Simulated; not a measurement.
# hypothetical CoNi3N: which magnetic order is lowest

Does hypothetical CoNi3N prefer parallel or opposed moments?

Calculated with an electronic-structure code; PBE; plane-wave spin-polarised DFT, collinear, default PAW files, relaxation of atoms and cell.

## 1. The starting structure

It takes space group Pm-3m (No. 221, cubic). Conventional cell: a = 3.643 Å, b = 3.643 Å, c = 3.643 Å, α = 90.00°, β = 90.00°, γ = 90.00°. Nearest to Ni lie 2 N at 1.82 Å. Nearest to Co lie 12 Ni at 2.58 Å. Nearest to N lie 6 Ni at 1.82 Å. invented: Fe3RhN (Pm-3m) with Ni for Fe, Co for Rh. Farther neighbours and most contacts between anions are not listed.

## 2. Coarse relaxation

Cell and atoms are relaxed together, until forces and stress fall under their thresholds.

File input.yaml:

```yaml
crystal:
  lattice:
    - [3.642675, 0.0, 0.0]
    - [0.0, 3.642675, 0.0]
    - [0.0, 0.0, 3.642675]
  atoms:
    - { symbol: Ni, position: [0.0, 0.5, 0.5], spin: 1.0 }
    - { symbol: Ni, position: [0.5, 0.5, 0.0], spin: 1.0 }
    - { symbol: Ni, position: [0.5, 0.0, 0.5], spin: 1.0 }
    - { symbol: Co, position: [0.0, 0.0, 0.0], spin: 2.0 }
    - { symbol: "N", position: [0.5, 0.5, 0.5] }
magnetization:
  spin_polarized: true
kpoints:
  mp_grid: { grid: [8, 8, 8] }
hamiltonian:
  xc: pbe
scf:
  occupations: { method: fermi_dirac, width: 0.05 }
  lower_state_search: "off"
relax:
  adjacent_minimum: "off"
  f_tol: 0.05
  max_steps: 40
  cell: { stress_tol: 0.5 }
```

Launch:

```console
> dft run input.yaml --threads 2 --pin off --max-ram 5120MiB --backend cpu --events-out ev --progress --plain --runs-dir out
```

Numbers of over 12 decimals in the logs are rounded to 6 here.

The program printed:

```text
Engine: dft, aarch64-unknown-linux-gnu
Pseudopotentials: kind: paw
Pseudopotential: Ni, paw, valence charge 18, recommended cutoff 420 eV (normal), Ni.paw
Pseudopotential: Co, paw, valence charge 17, recommended cutoff 420 eV (normal), Co.paw
Pseudopotential: N, paw, valence charge 5, recommended cutoff 420 eV (normal), N.paw
Functional definition: PBE
  parameter kappa = 0.804
  parameter beta = 0.066725
  exchange = pbe_x(kappa = kappa, mu = beta*pi^2/3)
  correlation = pbe_c(beta = beta)
Crystal: 5 atoms, lattice volume = 48.335 Å³
Basis set: ecut = 420 eV, 949 PW (Γ), exchange–correlation on 50×50×50 points (8 copies of the dense FFT grid, shifted against one another)
Bands: 49, of which v1, the nominal top of the filled ones, is band 38 counted from 1 (37 counted from 0)
Symmetry: 48 space group operations
Space group: Pm-3m (ITA 221), of the structure as read, at distance tolerance 3.6e-5 Å
Magnetic group: BNS 221.92 (UNI 1594), of the structure as read, at distance tolerance 3.6e-5 Å
k-points: 35 of 512
Non-local potential: Ni, projectors of the file, l = 0: 3, l = 1: 2, l = 2: 3, l = 3: 1
Non-local potential: Co, projectors of the file, l = 0: 3, l = 1: 2, l = 2: 3, l = 3: 1
Non-local potential: N, projectors of the file, l = 0: 2, l = 1: 2, l = 2: 1
PAW form: soft (Blöchl's): semilocal exchange-correlation on the pseudo side does not see the compensation charge
PAW one-centre angular grid: Ni, 590 points (default); XC on 64 Gauss nodes
PAW one-centre angular grid: Co, 590 points (default); XC on 64 Gauss nodes
PAW one-centre angular grid: N, 110 points (default); XC on 64 Gauss nodes
Initial density: superposition of atomic densities (chi_scale 0.1, normalization cell, long waves kept (reshape's long-wave potential 0.01 eV rms))
Starting moments: Σ|m| = 5 μB on 4 of 5 sites
Initial wavefunctions: pseudopotential atomic-orbital guess
Functional: x = pbe(κ = 0.804, μ = 0.219515), c = pbe(β = 0.066725)
SCF iter   1: F=—  HF=-23029.311287 eV  |F-HF|=—  |Δ(HF+E_count)|=         —  Δρ=1.50e-1 (↑5.78e-2 ↓1.50e-1)  dr2=1.29e1  dr2_m=1.62e0  M=2.808 μB ∫|m|=2.867 μB  β_m=0.30  ethr=3.10e-3  ⟨swp⟩=5.6  Hψ=11040  notcnv=0  defer=5
preconditioner: auto → Kerker (q_TF=auto, 2.942 Å⁻¹)  [metal: Δε(μ)=0.018 eV  Ē_g=10.524 eV  σ=0.050 eV  W_gap=0.09  n_scr=18 (ndim 8)  ℏωp=35.4 eV  f_vac=0.000  D(μ)=7.09/eV (n_scr^D=92)]
spin=Collinear: Kerker preconditioning applied to the charge; magnetization (m = ρ↑ − ρ↓) channel mixes plain (no charge-response kernel on spin).
SCF iter   2: F=—  HF=-23029.320577 eV  |F-HF|=—  |Δ(HF+E_count)|=   9.29e-3  Δρ=2.47e-1 (↑4.16e-2 ↓2.47e-1)  dr2=2.98e1  dr2_m=5.14e0  M=3.610 μB ∫|m|=3.735 μB  β_m=0.30  ethr=3.10e-3  ⟨swp⟩=2.9  Hψ=7321  notcnv=0  defer=218
SCF iter   3: F=—  HF=-23028.414683 eV  |F-HF|=—  |Δ(HF+E_count)|=   9.06e-1  Δρ=8.63e-2 (↑3.86e-2 ↓8.63e-2)  dr2=4.78e0  dr2_m=7.08e-1  M=2.920 μB ∫|m|=3.042 μB  β_m=0.30  ethr=3.10e-3  ⟨swp⟩=2.9  Hψ=5908  notcnv=0  defer=212
SCF iter   4: F=—  HF=-23028.212546 eV  |F-HF|=—  |Δ(HF+E_count)|=   2.02e-1  Δρ=3.92e-2 (↑2.02e-2 ↓3.92e-2)  dr2=2.48e-1  dr2_m=2.83e-1  M=3.084 μB ∫|m|=3.220 μB  β_m=0.30  ethr=3.10e-3  ⟨swp⟩=2.0  Hψ=4160  notcnv=0  defer=214
SCF iter   5: F=—  HF=-23028.187515 eV  |F-HF|=—  |Δ(HF+E_count)|=   2.50e-2  Δρ=1.84e-2 (↑1.84e-2 ↓1.35e-2)  dr2=3.62e-2  dr2_m=1.00e-1  M=3.055 μB ∫|m|=3.203 μB  β_m=0.30  ethr=3.26e-4  ⟨swp⟩=2.5  Hψ=4952  notcnv=0  defer=214
SCF iter   6: F=—  HF=-23028.215306 eV  |F-HF|=—  |Δ(HF+E_count)|=   2.78e-2  Δρ=2.94e-2 (↑1.16e-2 ↓2.94e-2)  dr2=1.74e-1  dr2_m=1.71e-1  M=3.062 μB ∫|m|=3.224 μB  β_m=0.30  ethr=4.77e-5  ⟨swp⟩=2.6  Hψ=4828  notcnv=0  defer=214
[...]
SCF iter  21: F=—  HF=-23028.281642 eV  |F-HF|=—  |Δ(HF+E_count)|=   9.96e-6  Δρ=1.29e-4 (↑2.56e-5 ↓1.29e-4)  dr2=9.67e-6  dr2_m=1.27e-6  M=2.859 μB ∫|m|=3.031 μB  β_m=0.88  ethr=1.44e-8  ⟨swp⟩=2.0  Hψ=5101  notcnv=0  defer=212
SCF iter  22: F=-23028.281642 eV  HF=-23028.281642 eV  |F-HF|=6.80e-8  |Δ(HF+E_count)|=   2.62e-7  Δρ=1.30e-5 (↑4.83e-6 ↓1.30e-5)  dr2=9.22e-8  dr2_m=1.33e-8  M=2.860 μB ∫|m|=3.031 μB  ethr=1.32e-10  ⟨swp⟩=3.3  Hψ=12555  notcnv=0
SCF 1 converged in 22 iterations: F = -23028.281642 eV  dr2 = 9.22e-8
[...]
relax step   1: F+E_penalty+E_count = -23028.28164213 eV  Δ(F+E_penalty+E_count) = +0.000e0 eV  max|allowed force component| = 9.214e-29 eV/Å  Δτ_max = 0.0000 Å  P = +20.012 GPa  Ω = 48.335 Å³  (22 SCF iters, dr2 threshold 1.00e-7 eV, accepted)
[...]
relax step   2: F+E_penalty+E_count = -23028.44284613 eV  Δ(F+E_penalty+E_count) = -1.612e-1 eV  max|allowed force component| = 2.616e-29 eV/Å  Δτ_max = 0.0000 Å  P = +10.132 GPa  Ω = 50.104 Å³  energy of the carried Pulay correction = -3.476e-3 eV  (11 SCF iters, dr2 threshold 5.00e-7 eV, accepted)
[...]
relax step   4: F+E_penalty+E_count = -23028.50650210 eV  Δ(F+E_penalty+E_count) = -4.972e-4 eV  max|allowed force component| = 1.720e-29 eV/Å  Δτ_max = 0.0000 Å  P = +0.077 GPa  Ω = 52.314 Å³  energy of the carried Pulay correction = -7.650e-3 eV  (8 SCF iters, dr2 threshold 5.00e-7 eV, accepted)
[...]
relax step   5: F+E_penalty+E_count = -23028.51714286 eV  Δ(F+E_penalty+E_count) = -1.064e-2 eV  max|allowed force component| = 4.013e-29 eV/Å  Δτ_max = 0.0000 Å  P = +0.383 GPa  Ω = 52.314 Å³  stress off target by 3.83e-1 GPa  SCF on the basis re-selected at this cell (its energy is not comparable with the rows above)  (9 SCF iters)
basis re-selected at this cell: Δ(F+E_penalty+E_count) = -1.064e-2 eV, ΔP = +0.306 GPa vs the last step (what re-selecting the basis moved, of the pressure what is left beyond the Pulay correction that the steps carried, after the strain that the cell walked since its last selection, with what the two solves' SCF thresholds leave and, on support functions, any second-order correction that the steps lacked; it is no m [...]
SCF converged after 9 iterations
Magnetization: 2.9420 μB (39.4710 up, 36.5290 down)
Absolute magnetization: 3.1359 μB (∫|ρ↑−ρ↓|, with the PAW one-centre terms)
Spin contamination: 0.0648 ħ² per cell (⟨S²⟩ above its minimum at these occupations)
Per-site moments (μB) at R_I (Å): [(0.325936, 0.771378), (0.325936, 0.771378), (0.325936, 0.771378), (1.986380, 1.090893), (0.025971, 0.771378)]
Free energy (F): -23028.517143 eV
Harris-Foulkes:  -23028.517143 eV  (|F-HF|=2.29e-10)
Internal energy: -23028.463860 eV  (E = F + TS)
E sigma→0 (E₀):  -23028.490501 eV
Entropy (-TS):   -0.053283 eV (-10.657 meV/atom)
Fermi energy:    16.649033 eV
--- Per-component energies (eV) ---
  E_band       = -1189.045914
  E_kinetic    = 1426.989711
  E_local      = -14146.882079  (includes V_loc(G=0)·N_el)
  E_nonlocal   = 2420.108437
  E_hartree    = 5905.833328
  E_xc         = -470.459732
  E_vxc        = -605.657699  (∫ρ·V_xc dr)
  E_paw        = -6538.836739  (= ΣΔE_a)
  E_vpaw       = -2095.274972  (= ΣTr[D̂ρ^β])
  E_aug_tail   = 0.001142  (compensation charges beyond the density's cutoff)
  E_ewald      = -11625.217928
  E_smearing   = -0.053283  (= −TS)
  E_closure    = -0.000000  (closes the sum)
  Σ components = -23028.517143   (vs F -23028.517143, Δ=0.00e0)
--- Forces (eV/Å), atoms counted from 1 ---
  atom   1  Ni    -0.00000000     0.00000000    -0.00000000
  atom   2  Ni    -0.00000000     0.00000000    -0.00000000
  atom   3  Ni     0.00000000    -0.00000000     0.00000000
  atom   4  Co    -0.00000000     0.00000000    -0.00000000
  atom   5  N      0.00000000     0.00000000     0.00000000
  max |Σ_I F_I| component: 5.15e-29 eV/Å
--- Stress (GPa, compression-positive) ---
        0.383084       0.000000       0.000000
        0.000000       0.383084      -0.000000
        0.000000      -0.000000       0.383084
  P = ⅓ Tr σ = 0.3831 GPa (3.831 kbar)
--- Relaxed structure (4 steps of the walk, 4 accepted, 1 SCFs on fresh bases) ---
  F+E_penalty+E_count = -23028.51714286 eV   max|allowed force component| = 4.013e-29 eV/Å   (the final SCF, on the basis selected at the relaxed cell)
  cell:  # Å, volume = 52.3143 Å³
    - [3.740015, 0, 0]
    - [0, 3.740015, 0]
    - [0, 0, 3.740015]
  atoms:
    - { symbol: Ni, position: [0, 0.5, 0.5] }
    - { symbol: Ni, position: [0.5, 0.5, 0] }
    - { symbol: Ni, position: [0.5, 0, 0.5] }
    - { symbol: Co, position: [0, 0, 0] }
    - { symbol: N, position: [0.5, 0.5, 0.5] }
```

Wall time 25 s (2 threads of Arm Neoverse V2, shared host); peak memory 0.44 GiB.

The steps of the relaxation:

```
step  energy less that of the first step (eV)  largest force component (eV/Å)  pressure (GPa)  volume (Å³)
   1                                   0.0000                          0.0000           20.01        48.33
   2                                  -0.1612                          0.0000           10.13        50.10
   3                                  -0.2244                          0.0000            1.14        52.06
   4                                  -0.2249                          0.0000            0.08        52.31
  5*                                  -0.2355                          0.0000            0.38        52.31
```

Relaxation steps marked * repeat the geometry before them on a plane-wave basis chosen anew for their cell, so energy and pressure can jump there.

The run keeps the 48 symmetry operations that it works with, so distortions that break them were not tested.

```
conventional cell, symmetrised  before  after  change
                         a (Å)   3.643  3.740  +2.7 %
                         b (Å)   3.643  3.740  +2.7 %
                         c (Å)   3.643  3.740  +2.7 %
              volume (Å³/atom)    9.67  10.46  +8.2 %
```

Final coordinates:

```cif
data_structure
_symmetry_space_group_name_H-M 'P 1'
_symmetry_Int_Tables_number 1
_cell_length_a 3.7400
_cell_length_b 3.7400
_cell_length_c 3.7400
_cell_angle_alpha 90.000
_cell_angle_beta 90.000
_cell_angle_gamma 90.000
_cell_volume 52.31
loop_
_atom_site_label
_atom_site_type_symbol
_atom_site_fract_x
_atom_site_fract_y
_atom_site_fract_z
_atom_site_occupancy
Ni1 Ni 0.00000 0.50000 0.50000 1
Ni2 Ni 0.50000 0.50000 0.00000 1
Ni3 Ni 0.50000 0.00000 0.50000 1
Co4 Co 0.00000 0.00000 0.00000 1
N5 N 0.50000 0.50000 0.50000 1
```

The relaxation ends with a pressure of 0.38 GPa.

## 3. Relaxing the structure

This relaxation starts from the cell in which the run before ended, with a plane-wave basis chosen for that cell.

input.yaml, the sections that differ from step 2:

```yaml
crystal:
  lattice:
    - [3.74001546, 0.0, 0.0]
    - [0.0, 3.74001546, 0.0]
    - [0.0, 0.0, 3.74001546]
  atoms:
    - { symbol: Ni, position: [0.0, 0.5, 0.5], spin: 1.0 }
    - { symbol: Ni, position: [0.5, 0.5, 0.0], spin: 1.0 }
    - { symbol: Ni, position: [0.5, 0.0, 0.5], spin: 1.0 }
    - { symbol: Co, position: [0.0, 0.0, 0.0], spin: 2.0 }
    - { symbol: "N", position: [0.5, 0.5, 0.5] }
kpoints:
  mp_grid: { grid: [12, 12, 12] }
relax:
  adjacent_minimum: "off"
  f_tol: 0.01
  max_steps: 60
  cell: {}
# magnetization, hamiltonian, scf: as in step 2
```

The program printed:

```text
[...]
Crystal: 5 atoms, lattice volume = 52.314 Å³
Basis set: ecut = 420 eV, 1021 PW (Γ), exchange–correlation on 50×50×50 points (8 copies of the dense FFT grid, shifted against one another)
Bands: 49, of which v1, the nominal top of the filled ones, is band 38 counted from 1 (37 counted from 0)
Symmetry: 48 space group operations
[...]
k-points: 84 of 1728
[...]
Starting moments: Σ|m| = 5 μB on 4 of 5 sites
[...]
SCF iter   1: F=—  HF=-23029.865101 eV  |F-HF|=—  |Δ(HF+E_count)|=         —  Δρ=1.53e-1 (↑5.92e-2 ↓1.53e-1)  dr2=1.52e1  dr2_m=1.64e0  M=2.777 μB ∫|m|=2.847 μB  β_m=0.30  ethr=3.10e-3  ⟨swp⟩=5.7  Hψ=26291  notcnv=0  defer=21
[...]
SCF iter  24: F=-23028.516490 eV  HF=-23028.516490 eV  |F-HF|=7.89e-10  |Δ(HF+E_count)|=   1.21e-7  Δρ=3.57e-6 (↑2.76e-6 ↓3.57e-6)  dr2=2.02e-9  dr2_m=4.12e-9  M=2.956 μB ∫|m|=3.149 μB  ethr=1.32e-10  ⟨swp⟩=4.0  Hψ=25802  notcnv=0
SCF 1 converged in 24 iterations: F = -23028.516490 eV  dr2 = 2.02e-9
[...]
relax step   1: F+E_penalty+E_count = -23028.51648969 eV  Δ(F+E_penalty+E_count) = +0.000e0 eV  max|allowed force component| = 5.055e-28 eV/Å  Δτ_max = 0.0000 Å  P = +0.400 GPa  Ω = 52.314 Å³  (24 SCF iters, dr2 threshold 1.00e-7 eV, accepted)
[...]
relax step   2: F+E_penalty+E_count = -23028.51649295 eV  Δ(F+E_penalty+E_count) = -3.257e-6 eV  max|allowed force component| = 3.103e-29 eV/Å  Δτ_max = 0.0000 Å  P = +0.204 GPa  Ω = 52.364 Å³  energy of the carried Pulay correction = -9.000e-5 eV  (5 SCF iters, dr2 threshold 4.00e-7 eV, accepted)
[...]
relax step   4: F+E_penalty+E_count = -23028.51660853 eV  Δ(F+E_penalty+E_count) = -1.760e-4 eV  max|allowed force component| = 2.696e-29 eV/Å  Δτ_max = 0.0000 Å  P = +0.005 GPa  Ω = 52.415 Å³  stress off target by 4.94e-3 GPa  SCF on the basis re-selected at this cell (its energy is not comparable with the rows above)  (9 SCF iters)
[...]
SCF converged after 9 iterations
Magnetization: 2.9588 μB (39.4794 up, 36.5206 down)
Absolute magnetization: 3.1533 μB (∫|ρ↑−ρ↓|, with the PAW one-centre terms)
[...]
Per-site moments (μB) at R_I (Å): [(0.329535, 0.771874), (0.329535, 0.771874), (0.329535, 0.771874), (1.992679, 1.091595), (0.025775, 0.771874)]
Free energy (F): -23028.516609 eV
[...]
Internal energy: -23028.462703 eV  (E = F + TS)
E sigma→0 (E₀):  -23028.489656 eV
Entropy (-TS):   -0.053906 eV (-10.781 meV/atom)
Fermi energy:    16.608859 eV
[...]
--- Stress (GPa, compression-positive) ---
        0.004936       0.000000       0.000000
        0.000000       0.004936       0.000000
        0.000000       0.000000       0.004936
  P = ⅓ Tr σ = 0.0049 GPa (0.049 kbar)
--- Relaxed structure (3 steps of the walk, 3 accepted, 1 SCFs on fresh bases) ---
[...]
cell:  # Å, volume = 52.4153 Å³
    - [3.742421, 0, 0]
    - [0, 3.742421, 0]
    - [0, 0, 3.742421]
  atoms:
    - { symbol: Ni, position: [0, 0.5, 0.5] }
    - { symbol: Ni, position: [0.5, 0.5, 0] }
    - { symbol: Ni, position: [0.5, 0, 0.5] }
    - { symbol: Co, position: [0, 0, 0] }
    - { symbol: N, position: [0.5, 0.5, 0.5] }
```

The job ended after 46 s (2 threads; peak memory 0.59 GiB; 91 s of CPU time).

Little changed from the start: no atom moved by 0.005 Å and no cell edge by 0.1 %.

## 4. Start 1: ferro ++++

The first start has every moment pointing the same way.

input.yaml, the sections that differ from step 3:

```yaml
crystal:
  lattice:
    - [3.74242052, 0.0, 0.0]
    - [0.0, 3.74242052, 0.0]
    - [0.0, 0.0, 3.74242052]
  atoms:
    - { symbol: Ni, position: [0.0, 0.5, 0.5], spin: 1.0 }
    - { symbol: Ni, position: [0.5, 0.5, 0.0], spin: 1.0 }
    - { symbol: Ni, position: [0.5, 0.0, 0.5], spin: 1.0 }
    - { symbol: Co, position: [0.0, 0.0, 0.0], spin: 2.0 }
    - { symbol: "N", position: [0.5, 0.5, 0.5] }
checkpoint:
  write: ground.run
  compress: false
  write_wavefunctions: false
  write_every: 100000
# magnetization, kpoints, hamiltonian, scf: as in step 3
# relax: removed
```

The program printed:

```text
[...]
Crystal: 5 atoms, lattice volume = 52.415 Å³
Basis set: ecut = 420 eV, 1021 PW (Γ)
Bands: 49, of which v1, the nominal top of the filled ones, is band 38 counted from 1 (37 counted from 0)
Symmetry: 48 space group operations
[...]
k-points: 84 of 1728
[...]
Starting moments: Σ|m| = 5 μB on 4 of 5 sites
[...]
SCF iter   1: F=—  HF=-23029.874160 eV  |F-HF|=—  |Δ(HF+E_count)|=         —  Δρ=1.53e-1 (↑5.93e-2 ↓1.53e-1)  dr2=1.53e1  dr2_m=1.64e0  M=2.776 μB ∫|m|=2.846 μB  β_m=0.30  ethr=3.10e-3  ⟨swp⟩=5.7  Hψ=26282  notcnv=0  defer=21
[...]
SCF iter  24: F=-23028.516489 eV  HF=-23028.516489 eV  |F-HF|=1.42e-9  |Δ(HF+E_count)|=   1.23e-7  Δρ=3.00e-6 (↑2.97e-6 ↓3.00e-6)  dr2=3.66e-9  dr2_m=2.96e-9  M=2.959 μB ∫|m|=3.152 μB  ethr=1.32e-10  ⟨swp⟩=2.7  Hψ=16068  notcnv=0
SCF 1 converged in 24 iterations: F = -23028.516489 eV  dr2 = 3.66e-9
[...]
SCF converged after 24 iterations
Magnetization: 2.9589 μB (39.4795 up, 36.5205 down)
Absolute magnetization: 3.1534 μB (∫|ρ↑−ρ↓|, with the PAW one-centre terms)
[...]
Per-site moments (μB) at R_I (Å): [(0.329567, 0.77187423225), (0.329567, 0.77187423225), (0.329567, 0.77187423225), (1.992658, 1.091595), (0.025798, 0.77187423225)]
Free energy (F): -23028.516489 eV
[...]
Internal energy: -23028.462584 eV  (E = F + TS)
E sigma→0 (E₀):  -23028.489536 eV
Entropy (-TS):   -0.053904 eV (-10.781 meV/atom)
Fermi energy:    16.608885 eV
[...]
```

The job ended after 19 s (2 threads; peak memory 0.55 GiB).

Site moment by atom:

```
atom  site moment (μB)
 Ni1              0.33
 Ni2              0.33
 Ni3              0.33
 Co4              1.99
  N5              0.03
```

The run ends ferromagnetic, with moments up to 1.99 μB.

## 5. Run 2 (antiferro q=(0,0,1/2) +−+−+−−+)

Wavevectors q are in fractions of the reciprocal vectors of the first cell as typed.

Opposed moments come next; the k mesh has the same density, so that energies compare.

This order needs a doubled cell of 10 atoms.

input.yaml, the sections that differ from step 4:

```yaml
crystal:
  lattice:
    - [3.74242052, 0.0, 0.0]
    - [0.0, 3.74242052, 0.0]
    - [0.0, 0.0, 7.48484104]
  atoms:
    - { symbol: Ni, position: [0.0, 0.5, 0.25], spin: 1.0 }
    - { symbol: Ni, position: [0.0, 0.5, 0.75], spin: -1.0 }
    - { symbol: Ni, position: [0.5, 0.5, 0.0], spin: 1.0 }
    - { symbol: Ni, position: [0.5, 0.5, 0.5], spin: -1.0 }
    - { symbol: Ni, position: [0.5, 0.0, 0.25], spin: 1.0 }
    - { symbol: Ni, position: [0.5, 0.0, 0.75], spin: -1.0 }
    - { symbol: Co, position: [0.0, 0.0, 0.0], spin: -2.0 }
    - { symbol: Co, position: [0.0, 0.0, 0.5], spin: 2.0 }
    - { symbol: "N", position: [0.5, 0.5, 0.25] }
    - { symbol: "N", position: [0.5, 0.5, 0.75] }
kpoints:
  mp_grid: { grid: [12, 12, 6] }
# magnetization, hamiltonian, scf, checkpoint: as in step 4
```

The program printed:

```text
[...]
Crystal: 10 atoms, lattice volume = 104.831 Å³
Basis set: ecut = 420 eV, 2041 PW (Γ)
Bands: 98, of which v1, the nominal top of the filled ones, is band 76 counted from 1 (75 counted from 0)
Symmetry: 8 space group operations
[...]
k-points: 112 of 864 (time reversal used)
[...]
Starting moments: Σ|m| = 10 μB on 8 of 10 sites
Starting magnetic order: antiferromagnet; a translation exchanges its spin sublattices: spin-degenerate at every k-point
[...]
SCF iter   1: F=—  HF=-46059.446534 eV  |F-HF|=—  |Δ(HF+E_count)|=         —  Δρ=1.28e-1 (↑1.28e-1 ↓1.28e-1)  dr2=3.51e1  dr2_m=4.75e0  M=0.000 μB ∫|m|=4.942 μB  β_m=0.30  ethr=3.10e-3  ⟨swp⟩=4.3  Hψ=33210  notcnv=0  defer=580
[...]
SCF iter  28: F=-46056.904196 eV  HF=-46056.904196 eV  |F-HF|=1.90e-8  |Δ(HF+E_count)|=   1.16e-8  Δρ=2.75e-6 (↑2.75e-6 ↓2.75e-6)  dr2=1.95e-8  dr2_m=1.50e-9  M=0.000 μB ∫|m|=4.622 μB  ethr=6.58e-11  ⟨swp⟩=1.3  Hψ=21448  notcnv=0
SCF 1 converged in 28 iterations: F = -46056.904196 eV  dr2 = 1.95e-8
[...]
SCF converged after 28 iterations
Magnetization: 0.0000 μB (76.0000 up, 76.0000 down)
Absolute magnetization: 4.6540 μB (∫|ρ↑−ρ↓|, with the PAW one-centre terms)
[...]
Per-site moments (μB) at R_I (Å): [(-7.512285760159704e-6, 0.77187423225), (7.512285760139421e-6, 0.77187423225), (-0.183197, 0.771874), (0.183197, 0.77187423225), (-7.512285760087491e-6, 0.77187423225), (7.512285760067295e-6, 0.77187423225), (-1.978462, 1.091595), (1.978462, 1.091595), (-1.9032501435077979e-6, 0.77187423225), (1.9032501434546902e-6, 0.771874)]
Free energy (F): -46056.904196 eV
[...]
Internal energy: -46056.765254 eV  (E = F + TS)
E sigma→0 (E₀):  -46056.834725 eV
Entropy (-TS):   -0.138941 eV (-13.894 meV/atom)
Fermi energy:    16.573793 eV
[...]
```

The job ended after 2.1 min (2 threads; peak memory 1.4 GiB).

Site moment by atom:

```
atom  site moment (μB)
 Ni1              0.00
 Ni2              0.00
 Ni3             -0.18
 Ni4              0.18
 Ni5              0.00
 Ni6              0.00
 Co7             -1.98
 Co8              1.98
  N9              0.00
 N10              0.00
```

The run ends antiferromagnetic, with moments up to 1.98 μB; some typed moments turned over, 12.9 meV an atom above the first run in free energy.

(Continued in part 2 of 2.)

[Logs and program files are shortened in this print: banners, set-up blocks, solver, clock and traceback lines can be left out without a mark of their own.]

[Logs are printed without paths, hosts, clocks, repeated set-up lines and the standing remarks that a program may print on its own settings, such as how far it seeks lower states.]

[Hosts, paths, dates, database ids (printed as entryN), source tags and the programs' standing remarks are cut or masked in the printed files.]

[Where a cell is said to come from a database of computed structures, the database is the Materials Project.]
